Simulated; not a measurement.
## Magnetic state of EuHCl from several starts

Aim: find out whether EuHCl carries moments, and which collinear order costs least.

Main program and level: unnamed code; PBEsol with U = 6 eV on Eu f; plane-wave spin-polarised DFT, collinear, default PAW files, self-consistent single point.

## 1. Starting point

Symmetry: P4/nmm, No. 129, tetragonal system. The conventional cell has a = 4.019 Å, b = 4.019 Å, c = 6.930 Å, α = 90.00°, β = 90.00°, γ = 90.00°. Eu has 4 H at 2.45 Å and 6 Cl at 3.02 to 3.83 Å nearest. H has 4 Eu at 2.45 Å nearest. Nearest to Cl lie 6 Eu at 3.02 to 3.83 Å and 4 H at 3.15 Å. Farther neighbours and most contacts between anions are not listed.

## 2. Start 1: ferro ++

The first start has every moment pointing the same way.

File input.yaml:

```yaml
crystal:
  lattice:
    - [4.01897659, 0.0, 0.0]
    - [0.0, 4.01897659, 0.0]
    - [0.0, 0.0, 6.92998795]
  atoms:
    - { symbol: Eu, position: [0.0, 0.5, 0.7985435], spin: 7.0 }
    - { symbol: Eu, position: [0.5, 0.0, 0.2014565], spin: 7.0 }
    - { symbol: H, position: [0.0, 0.0, 0.0] }
    - { symbol: H, position: [0.5, 0.5, 0.0] }
    - { symbol: Cl, position: [0.0, 0.5, 0.35055127] }
    - { symbol: Cl, position: [0.5, 0.0, 0.64944873] }
magnetization:
  spin_polarized: true
kpoints:
  mp_grid: { grid: [6, 6, 4] }
hamiltonian:
  xc: pbesol
  hubbard:
    sites: [{ species: Eu, l: f, u_eff: 6.0 }]
    projectors: ortho-atomic
scf:
  occupations: { method: fermi_dirac, width: 0.02 }
checkpoint:
  write: ground.run
  compress: false
  write_wavefunctions: false
  write_every: 100000
```

Command:

```
$ dft run input.yaml --threads 4 --pin off --max-ram 8192MiB --backend cpu --events-out ev --progress --plain --runs-dir out
```

Numbers of over 12 decimals in the logs are rounded to 6 here.

Output:

```text
Engine: dft, aarch64-unknown-linux-gnu
Pseudopotentials: kind: paw
Pseudopotential: Eu, paw, valence charge 17, recommended cutoff 420 eV (normal), Eu.paw
Pseudopotential: H, paw, valence charge 1, recommended cutoff 420 eV (normal), H.paw
Pseudopotential: Cl, paw, valence charge 7, recommended cutoff 420 eV (normal), Cl.paw
Functional definition: PBEsol
  exchange = pbesol_x
  correlation = pbesol_c
Crystal: 6 atoms, lattice volume = 111.934 Å³
Basis set: ecut = 420 eV, 2167 PW (Γ)
Bands: 43, of which v1, the nominal top of the filled ones, is band 25 counted from 1 (24 counted from 0)
Symmetry: 16 space group operations
Space group: P4/nmm (ITA 129), of the structure as read, at distance tolerance 4.8e-5 Å
Magnetic group: BNS 129.411 (UNI 1071), of the structure as read, at distance tolerance 4.8e-5 Å
k-points: 30 of 144
Non-local potential: Eu, projectors of the file, l = 0: 3, l = 1: 2, l = 2: 2, l = 3: 3
Non-local potential: H, projectors of the file, l = 0: 2, l = 1: 1
Non-local potential: Cl, projectors of the file, l = 0: 2, l = 1: 2, l = 2: 2
PAW form: soft (Blöchl's): semilocal exchange-correlation on the pseudo side does not see the compensation charge
PAW frozen core: Eu, regenerated for the run's functional, and the local potential with it (the file was generated under x = pbe(κ = 0.804, μ = 0.219515), c = pbe(β = 0.066725))
PAW frozen core: Cl, regenerated for the run's functional, and the local potential with it (the file was generated under x = pbe(κ = 0.804, μ = 0.219515), c = pbe(β = 0.066725))
PAW one-centre angular grid: Eu, 590 points (default); XC on 64 Gauss nodes
PAW one-centre angular grid: H, 110 points (default); XC on 64 Gauss nodes
PAW one-centre angular grid: Cl, 110 points (default); XC on 64 Gauss nodes
Initial density: superposition of atomic densities (chi_scale 0.1, normalization cell, long waves kept (reshape's long-wave potential 0.77 eV rms))
Initial wavefunctions: pseudopotential atomic-orbital guess
Functional: x = pbesol(κ = 0.804, μ = 0.123457), c = pbesol(β = 0.046)
SCF iter   1: F=—  HF=-19489.970061 eV  |F-HF|=—  |Δ(HF+E_count)|=         —  Δρ=7.72e-2 (↑7.72e-2 ↓4.26e-2)  dr2=1.68e1  dr2_m=1.50e0  M=14.000 μB ∫|m|=14.205 μB  β_m=0.30  ethr=3.10e-3  ⟨swp⟩=5.9  Hψ=10086  notcnv=0  defer=60
preconditioner: auto → Resta (q_TF=auto, 2.385 Å⁻¹)  ε∞=3.9  [insulator: Δε(μ)=2.101 eV  Ē_g=13.896 eV  σ=0.020 eV  W_gap=1.00  n_scr=20 (ndim 8)  ℏωp=23.8 eV  f_vac=0.000  D(μ)=0.00/eV (n_scr^D=0)  ε∞_Penn≈3.9]
spin=Collinear: Resta preconditioning applied to the charge; magnetization (m = ρ↑ − ρ↓) channel mixes plain (no charge-response kernel on spin).
SCF iter   2: F=—  HF=-19489.516052 eV  |F-HF|=—  |Δ(HF+E_count)|=   4.54e-1  Δρ=4.22e-2 (↑4.22e-2 ↓2.69e-2)  dr2=5.77e0  dr2_m=5.43e-1  M=14.000 μB ∫|m|=14.176 μB  β_m=0.45  ethr=3.10e-3  ⟨swp⟩=3.3  Hψ=6258  notcnv=0  defer=1
SCF iter   3: F=—  HF=-19490.339371 eV  |F-HF|=—  |Δ(HF+E_count)|=   8.23e-1  Δρ=1.55e-2 (↑1.55e-2 ↓9.16e-3)  dr2=7.70e-1  dr2_m=6.56e-2  M=14.000 μB ∫|m|=14.183 μB  β_m=0.58  ethr=3.10e-3  ⟨swp⟩=3.5  Hψ=6957  notcnv=0
SCF iter   4: F=—  HF=-19490.624344 eV  |F-HF|=—  |Δ(HF+E_count)|=   2.85e-1  Δρ=4.26e-3 (↑4.26e-3 ↓3.04e-3)  dr2=4.61e-2  dr2_m=1.78e-3  M=14.000 μB ∫|m|=14.190 μB  β_m=0.71  ethr=1.54e-3  ⟨swp⟩=4.5  Hψ=6879  notcnv=0  defer=4
SCF iter   5: F=—  HF=-19490.638562 eV  |F-HF|=—  |Δ(HF+E_count)|=   1.42e-2  Δρ=1.20e-3 (↑1.20e-3 ↓1.02e-3)  dr2=5.70e-3  dr2_m=7.61e-5  M=14.000 μB ∫|m|=14.187 μB  β_m=0.86  ethr=9.21e-5  ⟨swp⟩=3.9  Hψ=5598  notcnv=0  defer=2
SCF iter   6: F=—  HF=-19490.643266 eV  |F-HF|=—  |Δ(HF+E_count)|=   4.70e-3  Δρ=7.15e-4 (↑7.15e-4 ↓2.61e-4)  dr2=8.45e-4  dr2_m=1.04e-4  M=14.000 μB ∫|m|=14.187 μB  β_m=0.81  ethr=1.14e-5  ⟨swp⟩=3.2  Hψ=5617  notcnv=0
SCF iter   7: F=—  HF=-19490.643085 eV  |F-HF|=—  |Δ(HF+E_count)|=   1.82e-4  Δρ=1.56e-4 (↑1.56e-4 ↓7.40e-5)  dr2=6.47e-5  dr2_m=4.54e-6  M=14.000 μB ∫|m|=14.188 μB  β_m=0.91  ethr=1.69e-6  ⟨swp⟩=3.1  Hψ=4856  notcnv=0
Initial density: handed on by an earlier stage of this run
iter 1 solved again at ethr=2.43e-7 eV; its pass at ethr=2.00e-6 eV (dr2=1.22e-4 eV) is discarded
SCF iter   1: F=—  HF=-19490.643095 eV  |F-HF|=—  |Δ(HF+E_count)|=         —  Δρ=1.90e-4 (↑1.90e-4 ↓7.33e-5)  dr2=7.56e-5  dr2_m=7.83e-6  M=14.000 μB ∫|m|=14.188 μB  ethr=2.43e-7  ⟨swp⟩=3.2  Hψ=19282  notcnv=0
iteration 1: the SCF starts in the orbital order of the open f shells that the search before it chose, by its bands or by converging an SCF in each of two, with that order's moments; no other order was found more than 0.2 meV higher (one found slightly lower counts as degenerate)
preconditioner: auto → Resta (q_TF=auto, 2.385 Å⁻¹)  ε∞=3.8  [insulator: Δε(μ)=2.077 eV  Ē_g=14.270 eV  σ=0.020 eV  W_gap=1.00  n_scr=20 (ndim 8)  ℏωp=23.8 eV  f_vac=0.001  D(μ)=0.00/eV (n_scr^D=0)  ε∞_Penn≈3.8]
spin=Collinear: Resta preconditioning applied to the charge; magnetization (m = ρ↑ − ρ↓) channel mixes plain (no charge-response kernel on spin).
SCF iter   2: F=—  HF=-19490.643177 eV  |F-HF|=—  |Δ(HF+E_count)|=   8.28e-5  Δρ=2.14e-4 (↑2.14e-4 ↓8.34e-5)  dr2=1.67e-4  dr2_m=6.23e-6  M=14.000 μB ∫|m|=14.189 μB  β_m=0.30  ethr=1.51e-7  ⟨swp⟩=2.7  Hψ=5415  notcnv=0
SCF iter   3: F=—  HF=-19490.643136 eV  |F-HF|=—  |Δ(HF+E_count)|=   4.14e-5  Δρ=6.92e-5 (↑6.92e-5 ↓4.51e-5)  dr2=4.54e-5  dr2_m=2.51e-7  M=14.000 μB ∫|m|=14.189 μB  β_m=0.38  ethr=1.51e-7  ⟨swp⟩=2.5  Hψ=4176  notcnv=0
SCF iter   4: F=—  HF=-19490.643125 eV  |F-HF|=—  |Δ(HF+E_count)|=   1.11e-5  Δρ=1.65e-5 (↑1.34e-5 ↓1.65e-5)  dr2=4.49e-6  dr2_m=5.52e-8  M=14.000 μB ∫|m|=14.189 μB  β_m=0.46  ethr=9.08e-8  ⟨swp⟩=2.3  Hψ=3901  notcnv=0
SCF iter   5: F=—  HF=-19490.643124 eV  |F-HF|=—  |Δ(HF+E_count)|=   1.14e-6  Δρ=1.13e-5 (↑1.13e-5 ↓7.58e-6)  dr2=4.41e-7  dr2_m=3.19e-8  M=14.000 μB ∫|m|=14.189 μB  β_m=0.71  ethr=8.99e-9  ⟨swp⟩=2.5  Hψ=3493  notcnv=0
SCF iter   6: F=-19490.643124 eV  HF=-19490.643124 eV  |F-HF|=2.46e-9  |Δ(HF+E_count)|=   7.88e-8  Δρ=2.35e-6 (↑2.35e-6 ↓1.70e-6)  dr2=1.46e-8  dr2_m=5.52e-10  M=14.000 μB ∫|m|=14.189 μB  ethr=2.00e-10  ⟨swp⟩=2.5  Hψ=8718  notcnv=0
SCF 1 converged in 6 iterations: F = -19490.643124 eV  dr2 = 1.46e-8
  greatest PAW one-centre occupation: 1.000 electrons in one spin orbital (limit 2), on the Eu atom at site 1 (counted from 0), in its partial waves of l = 0
SCF converged after 13 iterations (7 of them in the search for the orbital order of the open f shells)
Magnetization: 14.0000 μB (32.0000 up, 18.0000 down)
Absolute magnetization: 14.1889 μB (∫|ρ↑−ρ↓|, with the PAW one-centre terms)
Spin contamination: 0.0142 ħ² per cell (⟨S²⟩ above its minimum at these occupations)
Per-site moments (μB) at R_I (Å): [(6.720313, 1.009329), (6.720313, 1.009329), (-0.010874, 1.009329), (-0.010874, 1.009329), (-0.018537, 1.247336), (-0.018537, 1.247336)]
Free energy (F): -19490.643124 eV
Harris-Foulkes:  -19490.643124 eV  (|F-HF|=2.46e-9)
Internal energy: -19490.643124 eV  (E = F + TS)
E sigma→0 (E₀):  -19490.643124 eV
Fermi energy:    9.100802 eV
--- Per-component energies (eV) ---
  E_band       = -66.895954
  E_kinetic    = 1047.567529
  E_local      = -4503.094052  (includes V_loc(G=0)·N_el)
  E_nonlocal   = 1031.952264
  E_hartree    = 1761.924794
  E_xc         = -579.858021
  E_vxc        = -668.572316  (∫ρ·V_xc dr)
  E_hubbard    = 0.284379  (on-site DFT+U / exact-exchange correction)
  E_vhub       = -41.282536  (the Hubbard potential's part of the band-sum identity)
  E_paw        = -13869.481642  (= ΣΔE_a)
  E_vpaw       = -457.319382  (= ΣTr[D̂ρ^β])
  E_aug_tail   = -0.002063  (compensation charges beyond the density's cutoff)
  E_ewald      = -4381.266839
  E_core_change = 1.330526  (= ΣΔE_core)
  E_smearing   = -0.000000  (= −TS)
  E_closure    = -0.000000  (closes the sum)
  Σ components = -19490.643124   (vs F -19490.643124, Δ=0.00e0)
--- Band table (eV; the first three rows and the last of 60) ---
  k-point 0 ↑: bands = [... 21 lower, 7.5959, 7.6089, 7.6449, 7.6449, 7.6614, 7.6926, 7.6926, 7.7440, ... 14 higher]
  k-point 1 ↑: bands = [... 21 lower, 7.5752, 7.5843, 7.6236, 7.6236, 7.6553, 7.7268, 7.7268, 7.7345, ... 14 higher]
  k-point 2 ↑: bands = [... 21 lower, 7.5540, 7.5909, 7.6141, 7.6141, 7.6480, 7.7274, 7.7554, 7.7554, ... 14 higher]
  k-point 29 ↓: bands = [... 21 lower, 14.2922, 14.7720, 14.7720, 15.8524, 15.8524, 16.0133, 16.0133, 16.4321, ... 14 higher]
Occupation matrices written to <dir>
```

The job ended after 11 s (4 threads of Arm Neoverse V2, shared host; peak memory 0.6 GiB; 39 s of CPU time).

Reading the cycles: dr2 is the Hartree energy of the density residual (eV), the measure of convergence; HF is the Harris–Foulkes estimate of the energy, which meets the free energy F at convergence.

Site moment by atom:

```csv
atom,site moment (μB)
Eu1,6.72
Eu2,6.72
H3,-0.01
H4,-0.01
Cl5,-0.02
Cl6,-0.02
```

The run ends ferromagnetic, with moments up to 6.72 μB.

## 3. Run 2 (antiferro +−)

Opposed moments come next; the k mesh has the same density, so that energies compare.

Edit input.yaml of step 2 so:

```diff
@@ -7,3 +7,3 @@
     - { symbol: Eu, position: [0.0, 0.5, 0.7985435], spin: 7.0 }
-    - { symbol: Eu, position: [0.5, 0.0, 0.2014565], spin: 7.0 }
+    - { symbol: Eu, position: [0.5, 0.0, 0.2014565], spin: -7.0 }
     - { symbol: H, position: [0.0, 0.0, 0.0] }
```

Output:

```text
[...]
Crystal: 6 atoms, lattice volume = 111.934 Å³
Basis set: ecut = 420 eV, 2167 PW (Γ)
Bands: 43, of which v1, the nominal top of the filled ones, is band 25 counted from 1 (24 counted from 0)
Symmetry: 8 space group operations
[...]
k-points: 30 of 144 (time reversal used)
[...]
Starting magnetic order: antiferromagnet; an inversion exchanges its spin sublattices: spin-degenerate at every k-point
[...]
SCF iter   1: F=—  HF=-19489.934357 eV  |F-HF|=—  |Δ(HF+E_count)|=         —  Δρ=6.26e-2 (↑6.26e-2 ↓6.26e-2)  dr2=1.68e1  dr2_m=1.52e0  M=0.000 μB ∫|m|=14.080 μB  β_m=0.30  ethr=3.10e-3  ⟨swp⟩=5.4  Hψ=9883  notcnv=0  defer=47
[...]
SCF iter   6: F=-19490.641695 eV  HF=-19490.641695 eV  |F-HF|=1.06e-8  |Δ(HF+E_count)|=   2.96e-8  Δρ=2.03e-6 (↑1.99e-6 ↓2.03e-6)  dr2=1.32e-8  dr2_m=1.16e-9  M=0.000 μB ∫|m|=14.177 μB  ethr=2.00e-10  ⟨swp⟩=6.0  Hψ=8891  notcnv=0
SCF 1 converged in 6 iterations: F = -19490.641695 eV  dr2 = 1.32e-8
[...]
SCF converged after 13 iterations (7 of them in the search for the orbital order of the open f shells)
Magnetization: 0.0000 μB (25.0000 up, 25.0000 down)
Absolute magnetization: 14.1767 μB (∫|ρ↑−ρ↓|, with the PAW one-centre terms)
[...]
Per-site moments (μB) at R_I (Å): [(6.724064, 1.009329), (-6.724075, 1.009329), (7.428268163695314e-7, 1.009329), (7.428268167102326e-7, 1.009329), (0.0089938, 1.247336), (-0.00899211, 1.247336)]
Free energy (F): -19490.641695 eV
[...]
Internal energy: -19490.641695 eV  (E = F + TS)
E sigma→0 (E₀):  -19490.641695 eV
Fermi energy:    9.174610 eV
[...]
--- Band table (eV; the first three rows and the last of 60) ---
  k-point 0 ↑: bands = [... 21 lower, 7.6874, 7.7295, 7.7349, 7.7349, 10.8727, 11.6132, 12.3605, 12.3605, ... 14 higher]
  k-point 1 ↑: bands = [... 21 lower, 7.6675, 7.7372, 7.7372, 7.7485, 10.5900, 11.5381, 12.4216, 12.4216, ... 14 higher]
  k-point 2 ↑: bands = [... 21 lower, 7.6370, 7.7394, 7.7394, 7.7689, 10.3735, 11.3206, 12.4887, 12.4887, ... 14 higher]
  k-point 29 ↓: bands = [... 21 lower, 7.6318, 7.6594, 7.6942, 7.6942, 12.3765, 12.3944, 14.1571, 14.1571, ... 14 higher]
Occupation matrices written to <dir>
```

It took 15 s on 4 threads; peak memory 0.58 GiB; 57 s of CPU time.

Site moment by atom:

```csv
atom,site moment (μB)
Eu1,6.72
Eu2,-6.72
H3,0.00
H4,0.00
Cl5,0.01
Cl6,-0.01
```

The run ends antiferromagnetic, with moments up to 6.72 μB, 0.238 meV an atom above the first run in free energy.

## 4. Order 3, typed as antiferro q=(0,1/2,0) +−+−

Wavevectors q are in fractions of the reciprocal vectors of the first cell as typed.

The cell is doubled to 12 atoms to hold this order.

input.yaml, the sections that differ from step 3:

```yaml
crystal:
  lattice:
    - [4.01897659, 0.0, 0.0]
    - [0.0, 8.03795318, 0.0]
    - [0.0, 0.0, 6.92998795]
  atoms:
    - { symbol: Eu, position: [0.0, 0.25, 0.7985435], spin: 7.0 }
    - { symbol: Eu, position: [0.0, 0.75, 0.7985435], spin: -7.0 }
    - { symbol: Eu, position: [0.5, 0.0, 0.2014565], spin: 7.0 }
    - { symbol: Eu, position: [0.5, 0.5, 0.2014565], spin: -7.0 }
    - { symbol: H, position: [0.0, 0.0, 0.0] }
    - { symbol: H, position: [0.0, 0.5, 0.0] }
    - { symbol: H, position: [0.5, 0.25, 0.0] }
    - { symbol: H, position: [0.5, 0.75, 0.0] }
    - { symbol: Cl, position: [0.0, 0.25, 0.35055127] }
    - { symbol: Cl, position: [0.0, 0.75, 0.35055127] }
    - { symbol: Cl, position: [0.5, 0.0, 0.64944873] }
    - { symbol: Cl, position: [0.5, 0.5, 0.64944873] }
kpoints:
  mp_grid: { grid: [6, 3, 4] }
# magnetization, hamiltonian, scf, checkpoint: as in step 3
```

Output:

```text
[...]
Crystal: 12 atoms, lattice volume = 223.869 Å³
Basis set: ecut = 420 eV, 4357 PW (Γ)
Bands: 82, of which v1, the nominal top of the filled ones, is band 50 counted from 1 (49 counted from 0)
Symmetry: 4 space group operations
[...]
k-points: 28 of 72
[...]
k-point 1 ↑: bands = [... 46 lower, 7.7272, 7.7310, 7.8059, 7.8679, 10.5462, 11.5071, 11.9619, 12.0419, ... 28 higher]
  k-point 2 ↑: bands = [... 46 lower, 7.7194, 7.7229, 7.7916, 7.8900, 10.3325, 11.3222, 12.0064, 12.0830, ... 28 higher]
  k-point 27 ↓: bands = [... 46 lower, 7.7110, 7.7110, 7.7880, 7.7880, 11.8072, 11.8072, 12.1610, 12.1610, ... 28 higher]
Occupation matrices written to <dir>
[key lines of the parts left out:]
SCF converged after 13 iterations (7 of them in the search for the orbital order of the open f shells)
Magnetization: 0.0000 μB (50.0000 up, 50.0000 down)
Free energy (F): -38981.283279 eV
Fermi energy:    9.169104 eV
```

The job ended after 52 s (4 threads; peak memory 1.3 GiB).

Site moment by atom:

```csv
atom,site moment (μB)
Eu1,6.72
Eu2,-6.72
Eu3,6.72
Eu4,-6.72
H5,0.00
H6,0.00
H7,0.00
H8,0.00
Cl9,0.00
Cl10,0.00
Cl11,0.00
Cl12,0.00
```

The run ends antiferromagnetic, with moments up to 6.72 μB, 0.247 meV an atom above the first run in free energy.

## 5. Run 4 (antiferro q=(0,0,1/2) +−+−)

A self-consistent run from these starting moments shows which magnetic state they lead to.

The cell is doubled to 12 atoms to hold this order.

This run holds the same structure in another cell (b 8.038 → 4.019 Å, c 6.930 → 13.860 Å).

input.yaml, the sections that differ from step 4:

```yaml
crystal:
  lattice:
    - [4.01897659, 0.0, 0.0]
    - [0.0, 4.01897659, 0.0]
    - [0.0, 0.0, 13.8599759]
  atoms:
    - { symbol: Eu, position: [0.0, 0.5, 0.39927175], spin: 7.0 }
    - { symbol: Eu, position: [0.0, 0.5, 0.89927175], spin: -7.0 }
    - { symbol: Eu, position: [0.5, 0.0, 0.10072825], spin: 7.0 }
    - { symbol: Eu, position: [0.5, 0.0, 0.60072825], spin: -7.0 }
    - { symbol: H, position: [0.0, 0.0, 0.0] }
    - { symbol: H, position: [0.0, 0.0, 0.5] }
    - { symbol: H, position: [0.5, 0.5, 0.0] }
    - { symbol: H, position: [0.5, 0.5, 0.5] }
    - { symbol: Cl, position: [0.0, 0.5, 0.175275635] }
    - { symbol: Cl, position: [0.0, 0.5, 0.675275635] }
    - { symbol: Cl, position: [0.5, 0.0, 0.324724365] }
    - { symbol: Cl, position: [0.5, 0.0, 0.824724365] }
kpoints:
  mp_grid: { grid: [6, 6, 2] }
# magnetization, hamiltonian, scf, checkpoint: as in step 4
```

Output:

```text
[...]
Crystal: 12 atoms, lattice volume = 223.869 Å³
Basis set: ecut = 420 eV, 4375 PW (Γ)
Bands: 82, of which v1, the nominal top of the filled ones, is band 50 counted from 1 (49 counted from 0)
Symmetry: 16 space group operations
[...]
k-points: 20 of 72
[...]
k-point 1 ↑: bands = [... 46 lower, 7.7303, 7.7640, 7.7640, 7.7892, 10.5850, 10.5947, 11.5228, 11.5341, ... 28 higher]
  k-point 2 ↑: bands = [... 46 lower, 7.7446, 7.7719, 7.8444, 7.9036, 10.8989, 11.2758, 11.5087, 11.6973, ... 28 higher]
  k-point 19 ↓: bands = [... 46 lower, 7.6741, 7.6741, 7.7128, 7.7128, 11.5580, 11.5580, 11.7890, 11.7890, ... 28 higher]
Occupation matrices written to <dir>
[key lines of the parts left out:]
SCF converged after 13 iterations (7 of them in the search for the orbital order of the open f shells)
Magnetization: 0.0000 μB (50.0000 up, 50.0000 down)
Free energy (F): -38981.284189 eV
Fermi energy:    9.176726 eV
```

Wall time 35 s (4 threads); peak memory 1.1 GiB; 2.2 min of CPU time.

The run ends antiferromagnetic, with moments up to 6.72 μB, 0.172 meV an atom above the first run in free energy.

(Part 1 of 2 ends here.)

[Logs and program files are shortened in this print: banners, set-up blocks, solver, clock and traceback lines can be left out without a mark of their own.]

[Logs are printed without paths, hosts, clocks, repeated set-up lines and the standing remarks that a program may print on its own settings, such as how far it seeks lower states.]

[Hosts, paths, dates, database ids (printed as entryN), source tags and the programs' standing remarks are cut or masked in the printed files.]

[Where a cell is said to come from a database of computed structures, the database is the Materials Project.]
